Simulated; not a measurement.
# Second-order optical response of CdTe

How strongly does CdTe double the frequency of light? The cell comes from an older database entry, whose edges can differ from later determinations, mostly by under a per cent.

Calculated with an electronic-structure code; DFT, PBE, plane-wave PAW, default files, scalar-relativistic, independent-particle optical response without local fields.

The database entry behind the starting cell differs from later determinations by our own check (an axis about 1.1 % short against later determinations), so it need not match the best structure at ambient conditions.

**1. Set-up**

It takes space group F-43m (No. 216, cubic). Conventional cell: a = 6.410 Å, b = 6.410 Å, c = 6.410 Å, α = 90.00°, β = 90.00°, γ = 90.00°. Nearest to Te lie 4 Cd at 2.78 Å. Nearest to Cd lie 4 Te at 2.78 Å. Farther neighbours and most contacts between anions are not listed.

**2. Ground state and bands**

The self-consistent density comes first; it also tells whether there is a gap, which decides the occupations and the need for a Drude term.

This step: DFT, PBE, plane-wave PAW, default files, scalar-relativistic, ground state.

The input, input.yaml:

```yaml
crystal:
  lattice:
    - [0.0, 3.205, 3.205]
    - [3.205, 0.0, 3.205]
    - [3.205, 3.205, 0.0]
  atoms:
    - { symbol: Te, position: [0.75, 0.75, 0.75] }
    - { symbol: Cd, position: [0.0, 0.0, 0.0] }
kpoints:
  mp_grid: { grid: [6, 6, 6] }
  band_path:
    path:
      - [[0.0, 0.0, 0.0], [0.5, 0.0, 0.5], [0.5, 0.25, 0.75], [0.375, 0.375, 0.75], [0.0, 0.0, 0.0], [0.5, 0.5, 0.5], [0.625, 0.25, 0.625], [0.5, 0.25, 0.75], [0.5, 0.5, 0.5], [0.375, 0.375, 0.75]]
      - [[0.625, 0.25, 0.625], [0.5, 0.0, 0.5]]
    npoints: 6
scf:
  occupations: { method: fermi_dirac, width: 0.05 }
  n_extra_bands: 6
hamiltonian:
  xc: pbe
  pseudopotentials: { kind: paw }
output:
  forces: true
  stress: true
  populations: true
  write_bands: true
  write_density: true
  write_potential: true
  elf: true
  volumetric_format: npy
```

The run is started by

```
$ dft run input.yaml --threads 4 --pin off --max-ram 8192MiB --backend cpu --events-out ev --progress --plain --runs-dir out
```

Numbers of over 12 decimals in the logs are rounded to 6 here.

Output:

```text
[...]
Crystal: 2 atoms, lattice volume = 65.844 Å³
Basis set: ecut = 420 eV, 1243 PW (Γ), exchange–correlation on 64×64×64 points (8 copies of the dense FFT grid, shifted against one another)
Bands: 24, of which v1, the nominal top of the filled ones, is band 18 counted from 1 (17 counted from 0)
[...]
Space group: F-43m (ITA 216), of the structure as read, at distance tolerance 4.0e-5 Å
k-points: 16 of 216 (time reversal used)
[...]
preconditioner: auto → none  [insulator: Δε(μ)=0.855 eV  Ē_g=12.947 eV  σ=0.050 eV  W_gap=1.00  n_scr=14 (ndim 8)  ℏωp=19.4 eV  f_vac=0.179  D(μ)=0.00/eV (n_scr^D=0)  ε∞_Penn≈3.2]
[...]
SCF 1 converged in 6 iterations: F = -15235.253095 eV  dr2 = 1.37e-9
[...]
SCF converged after 6 iterations
Free energy (F): -15235.253095 eV
[...]
Fermi energy:    8.406005 eV
[...]
```

The job ended after 2.7 s (4 threads of AMD EPYC 7R43, shared host; peak memory 0.43 GiB; 6.4 s of CPU time).

This step gave:

- free energy: -15235.2531 eV
- Fermi energy: 8.406 eV
- gap by band count: 0.8718 eV
- electrons: 36
- symmetry operations: 24
- pressure: 4.259 GPa
- volume: 65.84 Å³
- gap on the path: 0.8718 eV
- least direct gap on the path: 0.8718 eV

There is a gap, 0.87 eV on the path. The cell is left with a pressure of 4.3 GPa, as it stands unrelaxed at this level.

**3. Spectrum**

With the density converged, the vertical transitions are summed over the zone.

This step: DFT, PBE, plane-wave PAW, default files, scalar-relativistic, independent-particle optical response without local fields.

input.yaml, the sections that differ from step 2:

```yaml
kpoints:
  mp_grid: { grid: [6, 6, 6] }
scf:
  occupations: { method: fixed }
output:
  optics:
    e_range: [0, 20]
    de: 0.05
    sigma: 0.1
    nscf_kmesh: { grid: [8, 8, 8] }
    bands: { spectra_wanted_up_to: 20 }
# crystal, hamiltonian: as in step 2
```

Output:

```text
[...]
Crystal: 2 atoms, lattice volume = 65.844 Å³
Basis set: ecut = 420 eV, 1243 PW (Γ)
Bands: 22, of which v1, the nominal top of the filled ones, is band 18 counted from 1 (17 counted from 0)
Symmetry: 24 space group operations
[...]
k-points: 16 of 216 (time reversal used)
[...]
SCF iter   1: F=—  HF=-15235.253594 eV  |F-HF|=—  |Δ(HF+E_count)|=         —  Δρ=1.29e-3  dr2=2.64e-3  ethr=1.77e-3  ⟨swp⟩=4.9  Hψ=1367  notcnv=0  defer=28
[...]
SCF iter   8: F=-15235.253100 eV  HF=-15235.253100 eV  |F-HF|=3.64e-12  |Δ(HF+E_count)|=  3.46e-11  Δρ=1.42e-7  dr2=7.45e-12  ethr=1.00e-12  ⟨swp⟩=4.9  Hψ=1619  notcnv=0
SCF 1 converged in 8 iterations: F = -15235.253100 eV  dr2 = 7.45e-12
[...]
NSCF: frozen V_eff on 29 k-points
output.optics: what the bands over the 50 summed would add to eps1, eps2 and the energy-loss function is held between a lower and an upper bound (7 Lanczos steps). eps1, eps2 and their loss function (loss_summed_bands) are given on every row as the summed bands alone make them. Along an axis, on a row where the two bounds hold the loss function to about 1 % of the greater of itself and 0.5 % of |1/eps|, its cell (loss_completed) is given, with the completed eps1 and eps2 that it is formed of (a cell that is left empty reads nan in the table and null in the record). The two bounds hold it so along every axis on all 401 rows up to 20.000 eV. [rest of the remark cut]
SCF converged after 8 iterations
Free energy (F): -15235.253100 eV
[...]
Internal energy: -15235.253100 eV  (E = F + TS)
E sigma→0 (E₀):  -15235.253100 eV
Fermi energy:    7.941579 eV
[...]
--- Band table (eV; the first three rows and the last of 16) ---
  k-point 0: bands = [... 14 lower, -0.1717, 7.9416, 7.9416, 7.9416, 8.8134, 12.5353, 12.5353, 12.5353]
  k-point 1: bands = [... 14 lower, -0.1731, 6.1645, 7.6980, 7.6980, 9.8808, 12.6892, 12.8887, 12.8887]
  k-point 2: bands = [... 14 lower, -0.0716, 4.2320, 7.2931, 7.2931, 9.9142, 13.1775, 13.1775, 14.2889]
  k-point 15: bands = [... 14 lower, 0.4284, 3.5674, 5.6038, 5.6889, 11.7064, 11.7149, 14.7007, 14.9854]
```

Elapsed: 13 s, on 4 threads; peak memory 0.81 GiB; 49 s of CPU time.

In the SCF lines HF is the Harris–Foulkes energy and dr2 the Hartree energy of the density residual, in eV; the loop may stop once dr2 is under the threshold and the program's other checks hold. Hψ counts applications of the Hamiltonian.

Read-outs, printed or worked out from the files:

```
electronic dielectric constant ε∞, mean over x, y and z (by symmetry where fewer were run)                                                          : 9.007
absorption onset, first axis (α over 10⁴ cm⁻¹, or the direct gap if that lies higher)                                                               : 0.9528 eV
main peak of Im epsilon, first axis                                                                                                                 : 4.531 eV
centre of weight of the strongest loss peak in the window                                                                                           : 13.63 eV
photocurrent from vertical transitions in a film 500 nm thick on a perfect mirror (two passes), AM1.5G, no front reflection, all carriers collected : 48.85 mA/cm²
least direct gap on the mesh                                                                                                                        : 0.8718 eV
bands summed                                                                                                                                        : 50
spectra valid up to                                                                                                                                 : 29.71 eV
program's estimate of the k-sum error in Im epsilon                                                                                                 : 0.18 %
electrons in the f-sum                                                                                                                              : 20.18
```

The Im ε, any direction has structure finer than the step of the table below, so its rows give means over 0.5 eV, whole bins alone (the curve runs from 0 to 20 eV). Peaks (eV: height): 2.80: 9.86, 4.55: 22.3, 5.80: 10.8.

Im ε, any direction against photon energy; means over each step:

| photon energy (eV) | Im ε, any direction |
| --- | --- |
| 0.5 | 0.00130 |
| 1.0 | 0.755 |
| 1.5 | 1.63 |
| 2.0 | 2.37 |
| 2.5 | 5.58 |
| 3.0 | 8.85 |
| 3.5 | 7.20 |
| 4.0 | 7.73 |
| 4.5 | 17.5 |
| 5.0 | 10.2 |
| 5.5 | 7.48 |
| 6.0 | 8.92 |
| 6.5 | 5.56 |
| 7.0 | 4.11 |
| 7.5 | 2.98 |
| 8.0 | 2.04 |
| 8.5 | 1.67 |
| 9.0 | 1.46 |
| 9.5 | 1.24 |
| 10.0 | 0.988 |
| 10.5 | 0.958 |
| 11.0 | 0.942 |
| 11.5 | 0.880 |
| 12.0 | 0.627 |
| 12.5 | 0.640 |
| 13.0 | 0.774 |
| 13.5 | 0.722 |
| 14.0 | 0.727 |
| 14.5 | 0.489 |
| 15.0 | 0.420 |
| 15.5 | 0.426 |
| 16.0 | 0.435 |
| 16.5 | 0.445 |
| 17.0 | 0.390 |
| 17.5 | 0.354 |
| 18.0 | 0.365 |
| 18.5 | 0.382 |
| 19.0 | 0.414 |
| 19.5 | 0.416 |

**4. Second-order susceptibility**

Perturbation theory gives the static χ(2) as a third derivative of the energy, with local fields and without empty bands; it vanishes with a centre of inversion.

This step: DFT, PBE, plane-wave PAW, default files, scalar-relativistic, static second-order response by perturbation theory.

input.yaml, the sections that differ from step 3:

```yaml
dielectric:
  raman: true
# crystal, kpoints, scf, hamiltonian: as in step 3
# output: removed
```

Output:

```text
[...]
Crystal: 2 atoms, lattice volume = 65.844 Å³
Basis set: ecut = 420 eV, 1243 PW (Γ), exchange–correlation on 64×64×64 points (8 copies of the dense FFT grid, shifted against one another)
Bands: 22, of which v1, the nominal top of the filled ones, is band 18 counted from 1 (17 counted from 0)
[...]
k-points: 46 of 216 (irreducible under 4 space group operations, time reversal used)
[...]
SCF 1 converged in 8 iterations: F = -15235.253095 eV  dr2 = 7.93e-12
[...]
DFPT response loops at Γ: preconditioner auto → none (the input reference at scf.mixing.eps_inf says where Resta's filter doesn't serve); β = 0.50; Broyden in place of MSR1
[...]
Bands: 19, of which v1, the nominal top of the filled ones, is band 18 counted from 1 (17 counted from 0)
k-points: 60
[...]
SCF 1 converged in 7 iterations: F = -15235.256609 eV  dr2 = 5.84e-13
[...]
SCF converged after 8 iterations
Free energy (F): -15235.253095 eV
[...]
Fermi energy:    7.941578 eV
[...]
ε∞ (high-frequency dielectric tensor):
[...]
solved inside a basis spanned on kpoints, on 8×8×8 k-points transformed towards the longest dipole: ε∞ is read to err by 2.4e-2, Z* by 2.1e-2 e (field_mesh: kpoints solves on kpoints); Z* is corrected for what the basis lacks
[...]
```

Wall time 93 s (4 threads); peak memory 1 GiB; 5.9 min of CPU time.

Read-outs, printed or worked out from the files:

| Item | Value |
| --- | --- |
| largest chi(2) component at low energy | 179.3 pm/V |

Static second-order susceptibility; symmetry ties some of these components together. Chi2, by row:

| component | χ(2) (pm/V) | d (pm/V) |
| --- | --- | --- |
| xyz | -179.3 | -89.65 |

**5. Summary of results**

* gap on the path: 0.872 eV
* least direct gap on the path: 0.872 eV
* electronic dielectric constant ε∞, mean over x, y and z (by symmetry where fewer were run) (independent particles): 9.01
* absorption onset, first axis (α over 10⁴ cm⁻¹, or the direct gap if that lies higher): 0.953 eV
* main peak of Im epsilon, first axis: 4.53 eV
* centre of weight of the strongest loss peak in the window, first axis: 13.6 eV
* photocurrent from vertical transitions in a film 500 nm thick on a perfect mirror (two passes), AM1.5G, no front reflection, all carriers collected: 48.8 mA/cm²
* largest chi(2) component at low energy (second-order susceptibility): 179 pm/V

What this shows: The largest component at low energy is 179 pm/V. In the base spectrum excitons and phonon-assisted transitions are missing, and so are local fields; PBE gaps are as a rule too small, which pulls the onset down and ε∞ up. In the base run ε includes the program's bounded estimate of what the bands above those summed add. Spin-orbit coupling is left out although heavy atoms are present.

[Logs are printed without paths, hosts, clocks, repeated set-up lines and the standing remarks that a program may print on its own settings, such as how far it seeks lower states.]

[Hosts, paths, dates, database ids (printed as entryN), source tags and the programs' standing remarks are cut or masked in the printed files.]
